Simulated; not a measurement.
# MnO2: the spin model worked by hand

Task: from a short table of exchange couplings for MnO2, derive the molecular field and what follows from it.

Method: PBEsol with U = 4 eV on Mn d; plane-wave spin-polarised DFT, collinear, default PAW files, exchange couplings from one run's states.

In doubt: couplings from runs with rigid moments are approximate, which bears on exchange couplings and what follows from them.

### 1. Set-up

It takes space group P6_3/mmc (No. 194, hexagonal). Conventional cell: a = 2.855 Å, b = 2.855 Å, c = 10.222 Å, α = 90.00°, β = 90.00°, γ = 120.00°. Nearest to Mn lie 6 O at 1.90 Å. O has 3 Mn at 1.90 Å nearest. Farther neighbours and most contacts between anions are not listed.

### 2. What the run gave

Input file input.yaml:

```yaml
crystal:
  lattice:
    - [2.8549554371, 0.0, 0.0]
    - [-1.4274777185, 2.4724639352, 0.0]
    - [0.0, 0.0, 10.2217427273]
  atoms:
    - { symbol: Mn, position: [0.0, 0.0, 0.0], spin: 2.8 }
    - { symbol: Mn, position: [0.0, 0.0, 0.5], spin: 2.8 }
    - { symbol: O, position: [0.33333333, 0.66666667, 0.90685645] }
    - { symbol: O, position: [0.33333333, 0.66666667, 0.59314355] }
    - { symbol: O, position: [0.66666667, 0.33333333, 0.09314355] }
    - { symbol: O, position: [0.66666667, 0.33333333, 0.40685645] }
magnetization:
  spin_polarized: true
kpoints:
  mp_grid: { grid: [12, 12, 4] }
  band_path:
    path:
      - [0.0, 0.0, 0.0]
      - [0.5, 0.0, 0.0]
      - [0.3333333333, 0.3333333333, 0.0]
      - [0.0, 0.0, 0.0]
      - [0.0, 0.0, 0.5]
      - [0.5, 0.0, 0.5]
      - [0.3333333333, 0.3333333333, 0.5]
    npoints: 11
hamiltonian:
  xc: pbesol
  hubbard:
    sites: [{ species: Mn, l: d, u_eff: 4.0, starting_ns: occupation_matrices }]
    projectors: ortho-atomic
scf:
  occupations: { method: fermi_dirac, width: 0.1 }
  lower_state_search: "off"
output:
  write_bands: true
  eigenstates:
    nscf_kmesh: { grid: [12, 12, 4] }
    top_band: c54
    exchange_couplings: { magnetic: [{ species: Mn }], moments: constrained }
checkpoint:
  read: ground.run
```

Launch:

```bash
dft run input.yaml --threads 4 --pin off --max-ram 8192MiB --backend cpu --events-out ev --progress --plain --runs-dir out
```

Numbers of over 12 decimals in the logs are rounded to 6 here.

The program printed:

```text
[...]
k-point 0 ↑: bands = [... 23 lower, 5.0940, 5.1014, 5.1014, 5.1127, 5.1247, 5.1247, 5.4232, 9.0087, ... 5 higher]
  k-point 1 ↑: bands = [... 23 lower, 4.8785, 5.1051, 5.1051, 5.1212, 5.1212, 5.2640, 5.4086, 9.0121, ... 5 higher]
  k-point 2 ↑: bands = [... 23 lower, 4.6252, 5.1134, 5.1134, 5.1134, 5.1134, 5.3598, 5.3598, 9.0204, ... 5 higher]
  k-point 56 ↓: bands = [... 23 lower, 3.8228, 9.0463, 9.0463, 9.4754, 9.4754, 9.5454, 9.5454, 10.4426, ... 5 higher]
Occupation matrices written to <dir>
[key lines of the parts left out:]
SCF converged after 13 iterations
Magnetization: 6.0000 μB (30.0000 up, 24.0000 down)
Free energy (F): -9975.368129 eV
Fermi energy:    6.700258 eV
```

Run time: 8.5 min. Hardware: 4 threads of Intel Xeon Platinum 8259CL at 2.50GHz (Skylake/Cascade Lake), shared host; peak memory 2 GiB; 33 min of CPU time.

This run about the ferromagnetic state, at constrained moments, gave the couplings below. The convention is E = −Σ J_ij e_i·e_j over ordered pairs of unit vectors, so every pair counts twice and J > 0 favours parallel moments. The Mn atoms that carry the moments see the same couplings, so one of them stands for all; s is +1 for neighbours whose moment is parallel in this state and −1 for opposed ones.

```
distance (Å)  neighbours z   s  J (meV)
        2.85             6  +1     7.44
        4.94             6  +1    0.127
        5.11             2  +1  -0.0695
        5.71             6  +1   -0.681
```

Shells beyond 5.71 Å are left out: from this cut on the running sum stays, over the next shells, within 2.5 % of the sum out to 11.5 Å, so closeness to the program's value is partly built in; the exercise shows the formula.

### 3. Mean-field temperature

Replace the neighbours of one spin by their thermal mean, ⟨e_j⟩ = s_j m ẑ. Since each pair enters the energy twice, the spin feels E = −h e_z with h = 2 J₀ m and J₀ = Σ z s J. A classical unit vector in this field has m = L(h/k_BT), and the Langevin function starts as L(x) ≈ x/3. A solution with m ≠ 0 first appears where 2 J₀/(3 k_BT) = 1.

| distance (Å) | z × s × J | term (meV) | running J₀ (meV) | 2 J₀/3k_B (K) |
| --- | --- | --- | --- | --- |
| 2.85 | 6 × (+1) × (7.44) | 44.6 | 44.6 | 345 |
| 4.94 | 6 × (+1) × (0.127) | 0.762 | 45.4 | 351 |
| 5.11 | 2 × (+1) × (-0.0695) | -0.139 | 45.3 | 350 |
| 5.71 | 6 × (+1) × (-0.681) | -4.09 | 41.2 | 319 |

With k_B = 0.08617 meV/K: T = 2 × 41.18 / (3 × 0.08617) = 319 K. The program, summing all shells, gives 321 K.

### 4. A check against total energies

The energy of a collinear order is −Σ z s J a spin, with the signs s of that order. Summed by program over every pair out to 11.5 Å, against the free energies of self-consistent runs at a smearing of 0.1 eV (meV a magnetic atom, above «ferro ++»; q in fractions of the reciprocal vectors of the smallest cell):

| typed order | from the couplings | self-consistent | largest moment (μB) |
| --- | --- | --- | --- |
| antiferro q=(0,0,1/2) +−+− | 0.0264 | 0.0253 | 2.77 |
| antiferro +− | 0.0527 | 0.0502 | 2.77 |
| antiferro q=(0,1/2,0) +−+− | 60.9 | 59.9 | 2.68 |

### 5. Summary of results

```
J₀ from the table                     : 41.2 meV
mean-field temperature by hand        : 319 K
mean-field temperature of the program : 321 K
```

The table gives J₀ = 41.2 meV and a mean-field temperature of 319 K, 0.69 % from the program's value. Summed by distance, the neighbours at 2.85 Å support the order most, with 44.6 meV. The negative terms, 2 of 4, work against the order and lower J₀ by 4.23 meV together. The couplings miss the energies of the other orders by up to 5 %; leaving out the last 1 Å of pairs moves the sums by under 0.01 meV. Mean field leaves out fluctuations and overshoots; the program gave no Tyablikov temperature for this state.

Caveats: In sibling runs with other settings (the kind of rotation and the Hubbard U; 6 of 6 at rigid moments) the mean-field temperature, where this order stays the lowest by its couplings, runs from 374 to 448 K; it is not, or not firmly, in 4 (U = 0, U = 1.6 eV on Mn d, U = 2.8 eV on Mn d and U = 6.4 eV on Mn d). This exercise is set only for crystals whose listed pairs give the program's mean-field value within 4 %, so that agreement is no test of the method. Temperatures are for classical spins of fixed length. The cell is a computed entry of a database, at its computed volume; whether it is the phase that this substance takes at low temperature was not checked, so the results belong to this structure alone. Left out of this account: 5 Monte Carlo runs that failed a check (kept pairs that miss the full mean field or do not join the spins in all directions, a cold end out of equilibrium, or a doubtful anisotropy). The program's own search for lower states was off in the run that this rests on.

[Logs and program files are shortened in this print: banners, set-up blocks, solver, clock and traceback lines can be left out without a mark of their own.]

[Logs are printed without paths, hosts, clocks, repeated set-up lines and the standing remarks that a program may print on its own settings, such as how far it seeks lower states.]

[Hosts, paths, dates, database ids (printed as entryN), source tags and the programs' standing remarks are cut or masked in the printed files.]

[Where a cell is said to come from a database of computed structures, the database is the Materials Project.]
